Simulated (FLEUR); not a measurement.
# Collinear magnetic orders of CrSe2 with FLEUR, part 3 of 3

Aim: find out whether CrSe2 carries moments, and which collinear order costs least.

FLEUR MaX-R8.1; LDA (VWN) with U = 4.4 eV, J = 0.9 eV on Cr d; all-electron FLAPW, Dirac cores, scalar-relativistic bands.

So far, largest spin moment in the muffin-tin sphere (μB): step 2 (run 1 (ferro +)) 2.90; step 3 (order 2, typed as antiferro q=(0,1/2,1/2) +-) 2.82; step 4 (run 3 (antiferro q=(0,0,1/2) +-)) 2.92.

## Step 5: An attempt with other settings

A slip in the input shows what the program catches and what it lets pass.

Input file inp.xml:

```
<?xml version="1.0" encoding="UTF-8" standalone="no"?>
<fleurInput fleurInputVersion="0.39">
   <comment>
      CrSe2
   </comment>
   <calculationSetup>
      <cutoffs Kmax="3.6" Gmax="10.8" GmaxXC="10.8" numbands="0"/>
      <scfLoop itmax="50" minDistance="0.0001" maxIterBroyd="15" imix="Anderson" alpha="0.05" precondParam="0.0" spinf="2.0" sdNocoIR="T"/>
      <coreElectrons ctail="T" frcor="F" kcrel="0" coretail_lmax="0"/>
      <xcFunctional name="vwn" relativisticCorrections="F"/>
      <magnetism jspins="2" fixed_moment="40.0"/>
      <soc l_soc="F" theta="0.0" phi="0.0" spav="F"/>
      <expertModes spex="0" secvar="F"/>
      <geometryOptimization l_f="F" forcealpha="1.0" forcemix="BFGS" epsdisp="0.00001" epsforce="0.00001"/>
      <ldaU l_linMix="F" mixParam="0.05" spinf="1.0"/>
   </calculationSetup>
   <cell>
      <bzIntegration valenceElectrons="46.0" mode="hist" fermiSmearingEnergy="0.00110248">
         <kPointListSelection listName="default-1"/>
         <xi:include xmlns:xi="http://www.w3.org/2001/XInclude" href="kpts.xml"> </xi:include>
      </bzIntegration>
      <xi:include xmlns:xi="http://www.w3.org/2001/XInclude" href="sym.xml"> </xi:include>
      <bulkLattice scale="1.0">
         <bravaisMatrix>
            <row-1>    6.6670781183330181     0.0000000000188973     0.0000000000000000</row-1>
            <row-2>   -3.3335390591665091     5.7738590194852479     0.0000000000000000</row-2>
            <row-3>    0.0000000000000000     0.0000000000000000    10.9094396806507401</row-3>
         </bravaisMatrix>
      </bulkLattice>
   </cell>
   <atomSpecies>
      <species name="Chromium (3.000" element="Cr" atomicNumber="24">
         <mtSphere radius="2.29" gridPoints="757" logIncrement="0.016"/>
         <atomicCutoffs lmax="8" lnonsphr="6"/>
         <electronConfig flipSpins="F">
            <coreConfig>(1s1/2) (2s1/2) (2p1/2) (2p3/2)</coreConfig>
            <valenceConfig>(3s1/2) (3p1/2) (3p3/2) (4s1/2) (3d3/2) (3d5/2)</valenceConfig>
            <stateOccupation state="(4s1/2)" spinUp="0.5" spinDown="0.5"/>
            <stateOccupation state="(3d3/2)" spinUp="1.0" spinDown="1.0"/>
            <stateOccupation state="(3d5/2)" spinUp="3.0" spinDown="0.0"/>
         </electronConfig>
         <energyParameters s="4" p="4" d="3" f="4"/>
         <ldaU l="2" U="4.4" J="0.9" l_amf="F"/>
         <lo type="SCLO" l="0" n="3" eDeriv="0"/>
         <lo type="SCLO" l="1" n="3" eDeriv="0"/>
      </species>
      <species name="Selenium (Se)" element="Se" atomicNumber="34">
         <mtSphere radius="2.29" gridPoints="757" logIncrement="0.016"/>
         <atomicCutoffs lmax="8" lnonsphr="6"/>
         <electronConfig flipSpins="F">
            <coreConfig>(1s1/2) (2s1/2) (2p1/2) (2p3/2) (3s1/2) (3p1/2) (3p3/2)</coreConfig>
            <valenceConfig>(4s1/2) (3d3/2) (3d5/2) (4p1/2) (4p3/2)</valenceConfig>
            <stateOccupation state="(4p1/2)" spinUp="0.666667" spinDown="0.666667"/>
            <stateOccupation state="(4p3/2)" spinUp="1.333333" spinDown="1.333333"/>
         </electronConfig>
         <energyParameters s="4" p="4" d="3" f="4"/>
      </species>
   </atomSpecies>
   <atomGroups>
      <atomGroup species="Chromium (3.000">
         <relPos label="                   1">.0000000000 .0000000000 .0000000000</relPos>
         <force calculate="T" relaxXYZ="TTT"/>
      </atomGroup>
      <atomGroup species="Selenium (Se)">
         <relPos label="                   2">-1.000/3.000 1.000/3.000 -.2471489900</relPos>
         <relPos label="                   3">1.000/3.000 -1.000/3.000 .2471489900</relPos>
         <force calculate="T" relaxXYZ="TTT"/>
      </atomGroup>
   </atomGroups>
   <output dos="F" band="F" slice="F">
      <bandDOS minEnergy="-.5*Htr" maxEnergy="0.5*Htr" sigma="0.015" storeEVData="T"/>
      <plotting iplot="0" polar="F">
         <plot TwoD="T" vec1="  1.0  0.0  0.0" vec2="  0.0  1.0  0.0" vec3="  0.0  0.0  1.0" zero="  0.0  0.0  0.0" file="plot"/>
      </plotting>
      <moessbauerParams electricFieldGradient="F" isomerShift="F" coreHyperfine="F" valenceHyperfine="F"/>
   </output>
</fleurInput>
```

Input file crystal.txt:

```
CrSe2
&input film=F cartesian=F /
3.52806580358  0.00000000001  0.00000000000
-1.76403290179  3.05539461212  0.00000000000
0.00000000000  0.00000000000  5.77302686280
1.8897261246
1.0 1.0 1.0

3
24 0.00000000000  0.00000000000  0.00000000000 : 3.000
34 0.66666666667  0.33333333333  0.75285101000
34 0.33333333333  0.66666666667  0.24714899000

&kpt div1=8 div2=8 div3=4 gamma=T /
```

Run with:

```
$ OMP_NUM_THREADS=1 inpgen -f crystal.txt > inpgen.log  # inp.xml is then edited as shown
$ OMP_NUM_THREADS=1 mpirun -n 4 fleur_MPI > fleur.log
```

The log of the run:

```text
[banner, memory and clock lines left out]
Welcome to FLEUR        (www.flapw.de)
      MaX-Release 8.1          (www.max-centre.eu)

 ========== k-point set info ==========
 Selected k-point list: default-1
 k-point list type: mesh
 0 x 0 x 0
 Number of k points: 36

 [... set-up left out ...]
 no density matrix found ... skipping LDA+U
**************FLEUR-Error*****************
Error message: Not enough wavefunctions
Error occurred in subroutine: fermie
Error from PE:0/4
*****************************************

Memory (rank 0): 0.052 GB (peak 0.052 GB)
```

Elapsed: 3.6 s, on 4 MPI ranks of Intel Xeon 6975P-C (Granite Rapids), shared host; peak memory 0.2 GiB.

The input passed the program's checks, and the first cycle failed.

The program's message: “Not enough wavefunctions”

The fault in the input: a fixed moment that the cell can't hold.

The target is far beyond the moments that this cell's electrons form.

## Step 6: Ranking

Free energies are divided by the number of seeded atoms, so that cells of unlike size compare. Wavevectors q in the names are fractions of the primitive cell's reciprocal vectors.

Orders:

```csv
start,final state,typed order kept,energy over the lowest (meV a seeded atom),largest sphere moment (μB),net moment (μB a primitive cell),mesh matched,CPU time (s)
ferro +,"ferromagnetic, with opposed induced moments",yes,0,2.896,2.626,yes,70.22
"antiferro q=(0,1/2,1/2) +-",antiferromagnetic,yes,66.3,2.822,0,no,579
"antiferro q=(0,0,1/2) +-",antiferromagnetic,yes,10.17,2.92,0,yes,163.2
```

## Step 7: Spin–orbit coupling, moments along [001]

Spin–orbit coupling ties the spins to the lattice and lets orbital moments form.

A new self-consistent run of the start ferro +, with the moments along z. The k list default-1 (kpts.xml, not shown) is a Γ-centred 8×8×4 mesh.

Input file inp.xml:

```
<?xml version="1.0" encoding="UTF-8" standalone="no"?>
<fleurInput fleurInputVersion="0.39">
   <comment>
      CrSe2
   </comment>
   <calculationSetup>
      <cutoffs Kmax="3.6" Gmax="10.8" GmaxXC="10.8" numbands="106"/>
      <scfLoop itmax="130" minDistance="0.0001" maxIterBroyd="15" imix="Anderson" alpha="0.05" precondParam="0.0" spinf="2.0" sdNocoIR="T"/>
      <coreElectrons ctail="T" frcor="F" kcrel="0" coretail_lmax="0"/>
      <xcFunctional name="vwn" relativisticCorrections="F"/>
      <magnetism jspins="2"/>
      <soc l_soc="T" theta="0.0" phi="0.0" spav="F"/>
      <expertModes spex="0" secvar="F"/>
      <geometryOptimization l_f="F" forcealpha="1.0" forcemix="BFGS" epsdisp="0.00001" epsforce="0.00001"/>
      <ldaU l_linMix="F" mixParam="0.05" spinf="1.0"/>
   </calculationSetup>
   <cell>
      <bzIntegration valenceElectrons="46.0" mode="hist" fermiSmearingEnergy="0.00110248">
         <kPointListSelection listName="default-1"/>
         <xi:include xmlns:xi="http://www.w3.org/2001/XInclude" href="kpts.xml"> </xi:include>
      </bzIntegration>
      <xi:include xmlns:xi="http://www.w3.org/2001/XInclude" href="sym.xml"> </xi:include>
      <bulkLattice scale="1.0">
         <bravaisMatrix>
            <row-1>    6.6670781183330181     0.0000000000188973     0.0000000000000000</row-1>
            <row-2>   -3.3335390591665091     5.7738590194852479     0.0000000000000000</row-2>
            <row-3>    0.0000000000000000     0.0000000000000000    10.9094396806507401</row-3>
         </bravaisMatrix>
      </bulkLattice>
   </cell>
   <atomSpecies>
      <species name="Chromium (3.000" element="Cr" atomicNumber="24">
         <mtSphere radius="2.29" gridPoints="757" logIncrement="0.016"/>
         <atomicCutoffs lmax="8" lnonsphr="6"/>
         <electronConfig flipSpins="F">
            <coreConfig>(1s1/2) (2s1/2) (2p1/2) (2p3/2)</coreConfig>
            <valenceConfig>(3s1/2) (3p1/2) (3p3/2) (4s1/2) (3d3/2) (3d5/2)</valenceConfig>
            <stateOccupation state="(4s1/2)" spinUp="0.5" spinDown="0.5"/>
            <stateOccupation state="(3d3/2)" spinUp="1.0" spinDown="1.0"/>
            <stateOccupation state="(3d5/2)" spinUp="3.0" spinDown="0.0"/>
         </electronConfig>
         <energyParameters s="4" p="4" d="3" f="4"/>
         <ldaU l="2" U="4.4" J="0.9" l_amf="F"/>
         <lo type="SCLO" l="0" n="3" eDeriv="0"/>
         <lo type="SCLO" l="1" n="3" eDeriv="0"/>
      </species>
      <species name="Selenium (Se)" element="Se" atomicNumber="34">
         <mtSphere radius="2.29" gridPoints="757" logIncrement="0.016"/>
         <atomicCutoffs lmax="8" lnonsphr="6"/>
         <electronConfig flipSpins="F">
            <coreConfig>(1s1/2) (2s1/2) (2p1/2) (2p3/2) (3s1/2) (3p1/2) (3p3/2)</coreConfig>
            <valenceConfig>(4s1/2) (3d3/2) (3d5/2) (4p1/2) (4p3/2)</valenceConfig>
            <stateOccupation state="(4p1/2)" spinUp="0.666667" spinDown="0.666667"/>
            <stateOccupation state="(4p3/2)" spinUp="1.333333" spinDown="1.333333"/>
         </electronConfig>
         <energyParameters s="4" p="4" d="3" f="4"/>
      </species>
   </atomSpecies>
   <atomGroups>
      <atomGroup species="Chromium (3.000">
         <relPos label="                   1">.0000000000 .0000000000 .0000000000</relPos>
         <force calculate="T" relaxXYZ="TTT"/>
      </atomGroup>
      <atomGroup species="Selenium (Se)">
         <relPos label="                   2">-1.000/3.000 1.000/3.000 -.2471489900</relPos>
         <relPos label="                   3">1.000/3.000 -1.000/3.000 .2471489900</relPos>
         <force calculate="T" relaxXYZ="TTT"/>
      </atomGroup>
   </atomGroups>
   <output dos="F" band="F" slice="F">
      <bandDOS minEnergy="-.5*Htr" maxEnergy="0.5*Htr" sigma="0.015" storeEVData="T"/>
      <plotting iplot="0" polar="F">
         <plot TwoD="T" vec1="  1.0  0.0  0.0" vec2="  0.0  1.0  0.0" vec3="  0.0  0.0  1.0" zero="  0.0  0.0  0.0" file="plot"/>
      </plotting>
      <moessbauerParams electricFieldGradient="F" isomerShift="F" coreHyperfine="F" valenceHyperfine="F"/>
   </output>
</fleurInput>
```

Input file crystal.txt:

```
CrSe2
&input film=F cartesian=F /
3.52806580358  0.00000000001  0.00000000000
-1.76403290179  3.05539461212  0.00000000000
0.00000000000  0.00000000000  5.77302686280
1.8897261246
1.0 1.0 1.0

3
24 0.00000000000  0.00000000000  0.00000000000 : 3.000
34 0.66666666667  0.33333333333  0.75285101000
34 0.33333333333  0.66666666667  0.24714899000

&soc 0.0000000 0.0000000 /
&kpt div1=8 div2=8 div3=4 gamma=T /
```

The log of the run:

```text
[banner, memory and clock lines left out]
Welcome to FLEUR        (www.flapw.de)
      MaX-Release 8.1          (www.max-centre.eu)

 ========== k-point set info ==========
 Selected k-point list: default-1
 k-point list type: mesh
 0 x 0 x 0
 Number of k points: 48

 [... set-up left out ...]
 no density matrix found ... skipping LDA+U
 Complex matrix made real
 Complex matrix made real
 Reset of history
 Iteration:     1   Distance:      23.30998791 me/bohr^3
 Iteration:     2   Distance:      19.57049360 me/bohr^3
 Iteration:     3   Distance:      11.69547361 me/bohr^3
 Iteration:     4   Distance:       9.80420390 me/bohr^3
 Iteration:     5   Distance:       8.08565549 me/bohr^3
 Iteration:     6   Distance:       3.01633527 me/bohr^3
 Iteration:     7   Distance:       2.67777079 me/bohr^3
 Iteration:     8   Distance:       1.45135342 me/bohr^3
 Iteration:     9   Distance:       0.80020298 me/bohr^3
 Iteration:    10   Distance:       0.50253909 me/bohr^3
 Iteration:    11   Distance:       0.24319177 me/bohr^3
 Iteration:    12   Distance:       0.28244743 me/bohr^3
 Iteration:    13   Distance:       0.04395874 me/bohr^3
 Iteration:    14   Distance:       0.01992521 me/bohr^3
[... lines left out ...]
 Iteration:    18   Distance:       0.00599437 me/bohr^3
 Iteration:    19   Distance:       0.00488097 me/bohr^3
 Iteration:    20   Distance:       0.00154332 me/bohr^3
 Iteration:    21   Distance:       0.00036890 me/bohr^3
 Iteration:    22   Distance:       0.00039790 me/bohr^3
 Iteration:    23   Distance:       0.00016942 me/bohr^3
 Iteration:    24   Distance:       0.00003438 me/bohr^3

 ********************************************************************
 Run finished successfully
 Stop message:
   all done
 ********************************************************************

--- out.xml (last complete iteration) ---
<iteration numberForCurrentRun="   24" overallNumber="   24">
         [... left out ...]
         <bandgap value="0.0150930533" units="eV"/>
         <sumValenceSingleParticleEnergies value="-42.9346367520" units="Htr"/>
         <FermiEnergy value="0.1987383786" units="Htr"/>
         [... left out ...]
         <magneticMomentsInMTSpheres units="muBohr">
            <globalMagMoment atomType="1" vec="0.00000   0.00000   2.89698"/>
            <globalMagMoment atomType="2" vec="0.00000   0.00000  -0.18218"/>
         </magneticMomentsInMTSpheres>
         <orbitalMomentsInMTSpheres units="muBohr">
            <globalMagMoment atomType="1" vec="0.00000   0.00000  -0.01469"/>
            <globalMagMoment atomType="2" vec="0.00000   0.00000   0.00190"/>
         </orbitalMomentsInMTSpheres>
         [... left out ...]
         <totalEnergy value="    -5903.0044324487" units="Htr">
            <sumOfEigenvalues value="    -3419.8102784296">
               <coreElectrons value="-3376.8756416776"/>
               <valenceElectrons value="-42.9346367520"/>
            </sumOfEigenvalues>
         [... left out ...]
            <freeEnergy value="-5903.0045431324"/>
            <extrapolationTo0K value="-5903.0044877906"/>
         </totalEnergy>
         [... left out ...]
         <ldaUDensityMatrixConvergence>
            <distance spin="1" distance="0.000001"/>
            <distance spin="2" distance="0.000002"/>
         </ldaUDensityMatrixConvergence>
         <densityConvergence units="me/bohr^3">
            <chargeDensity spin="1" distance="0.0000188696"/>
            <chargeDensity spin="2" distance="0.0000196688"/>
            <overallChargeDensity distance="0.0000343788"/>
            <spinDensity distance="0.0000174340"/>
         </densityConvergence>
      </iteration>
```

It took 69 s on 4 MPI ranks; peak memory 0.4 GiB; 4.6 min of CPU time.

Spin moment in the muffin-tin sphere by atom:

```csv
atom,spin moment in the muffin-tin sphere (μB)
Cr1,2.90
Se2,-0.18
Se3,-0.18
```

This step gave:

```yaml
free_energy: -160628.9366 eV
program_s_band_gap_on_this_mesh_in_a_metal_only_a_level_spacing: 0.01509 eV
magnetization: 2.619 μB
final_state: ferromagnetic, with opposed induced moments
orbital_moment_along_the_spin: -0.01469 μB
```

Orbital moment in the sphere, along the spin axis by atom:

```csv
atom,"orbital moment in the sphere, along the spin axis (μB)"
Cr1,-0.0147
Se2,0.0019
Se3,0.0019
```

## Step 8: What came out

| Quantity | Value |
| --- | --- |
| lowest state found | ferromagnetic (typed ferro +) |
| largest site spin moment | 2.90 μB |
| next finished state | antiferromagnetic, 10.2 meV a seeded atom higher |
| orbital moment on the atom of largest spin, along its spin (spin–orbit run) | -0.0147 μB |

In words: The lowest state found is ferromagnetic, reached from the start ferro +, with moments up to 2.90 μB. The next finished state costs 10 meV a seeded atom. The k meshes of the cells are not all equivalent, which blurs small differences. On the atom of largest spin the orbital moment is almost quenched. Only 3 starts were tried; other patterns of signs, canted and longer-period orders were not.

[Logs and program files are shortened in this print: banners, set-up blocks, solver, clock and traceback lines can be left out without a mark of their own.]

[Logs are printed without paths, hosts, clocks, repeated set-up lines and the standing remarks that a program may print on its own settings, such as how far it seeks lower states.]

[Hosts, paths, dates, database ids (printed as entryN), source tags and the programs' standing remarks are cut or masked in the printed files.]

[Where a cell is said to come from a database of computed structures, the database is the Materials Project.]
